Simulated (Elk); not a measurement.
BaF2 (Fm-3m): least direct gap against volume

The cell of BaF2 (Fm-3m) is scaled evenly and the response computed anew at each volume, on one mesh. The atoms keep their fractional positions.

It takes space group Fm-3m (No. 225, cubic). Conventional cell: a = 6.200 Å, b = 6.200 Å, c = 6.200 Å, α = 90.00°, β = 90.00°, γ = 90.00°. Ba on site a is surrounded by 8 F at 2.68 Å. F on site c is surrounded by 4 Ba at 2.68 Å.

Method: Elk 11.2.3 (patched build), PBE, independent particles, k-mesh 8×8×8, Lorentzian half width 0.15 eV.

Launch of the response step: `OMP_NUM_THREADS=4 elk`. The series took 1.8 min in all, its band step included, on 4 threads of Arm Neoverse V1 (shared host).

| V/V₀ | V (Å³, primitive cell) | least direct gap (eV) |
| --- | --- | --- |
| 0.94 | 56.01 | ? |
| 0.96 | 57.20 | 7.171 |
| 0.98 | 58.39 | 7.063 |
| 1.00 | 59.58 | 6.958 |
| 1.02 | 60.78 | 6.857 |
| 1.04 | 61.97 | 6.759 |
| 1.06 | 63.16 | 6.663 |

For small changes the quantity should be close to linear in ln V.

Working, on the rows shown:

| x = ln(V/V₀) | y = least direct gap |
| --- | --- |
| -0.040822 | 7.171 |
| -0.0202027 | 7.063 |
| 0 | 6.958 |
| 0.0198026 | 6.857 |
| 0.0392207 | 6.759 |
| 0.0582689 | 6.663 |

Means: x̄ = 0.0093779, ȳ = 6.9118. Σ(x − x̄)(y − ȳ) = -0.03521, Σ(x − x̄)² = 0.006873. Slope = -0.03521 / 0.006873 = -5.124; intercept = ȳ − slope · x̄ = 6.9599. The line misses the rows shown by at most 0.002 eV.

**Question.** Fill in the last column of the withheld row.

**Answer.** At x = -0.061875 the line gives y = 7.2769 eV. The run gave 7.272 eV, so the extrapolation is off by 0.0049 eV, 0.8 % of the range in the table.

Between the rows on either side of x = 0 the slope is (6.857 − 7.063) / (0.019803 − (-0.020203)) = -5.149. That is a volume deformation potential of -5.1 eV: the least direct gap on this mesh widens by 51 meV for each per cent of compression. PBE gaps are as a rule too small. Spin-orbit coupling is left out.
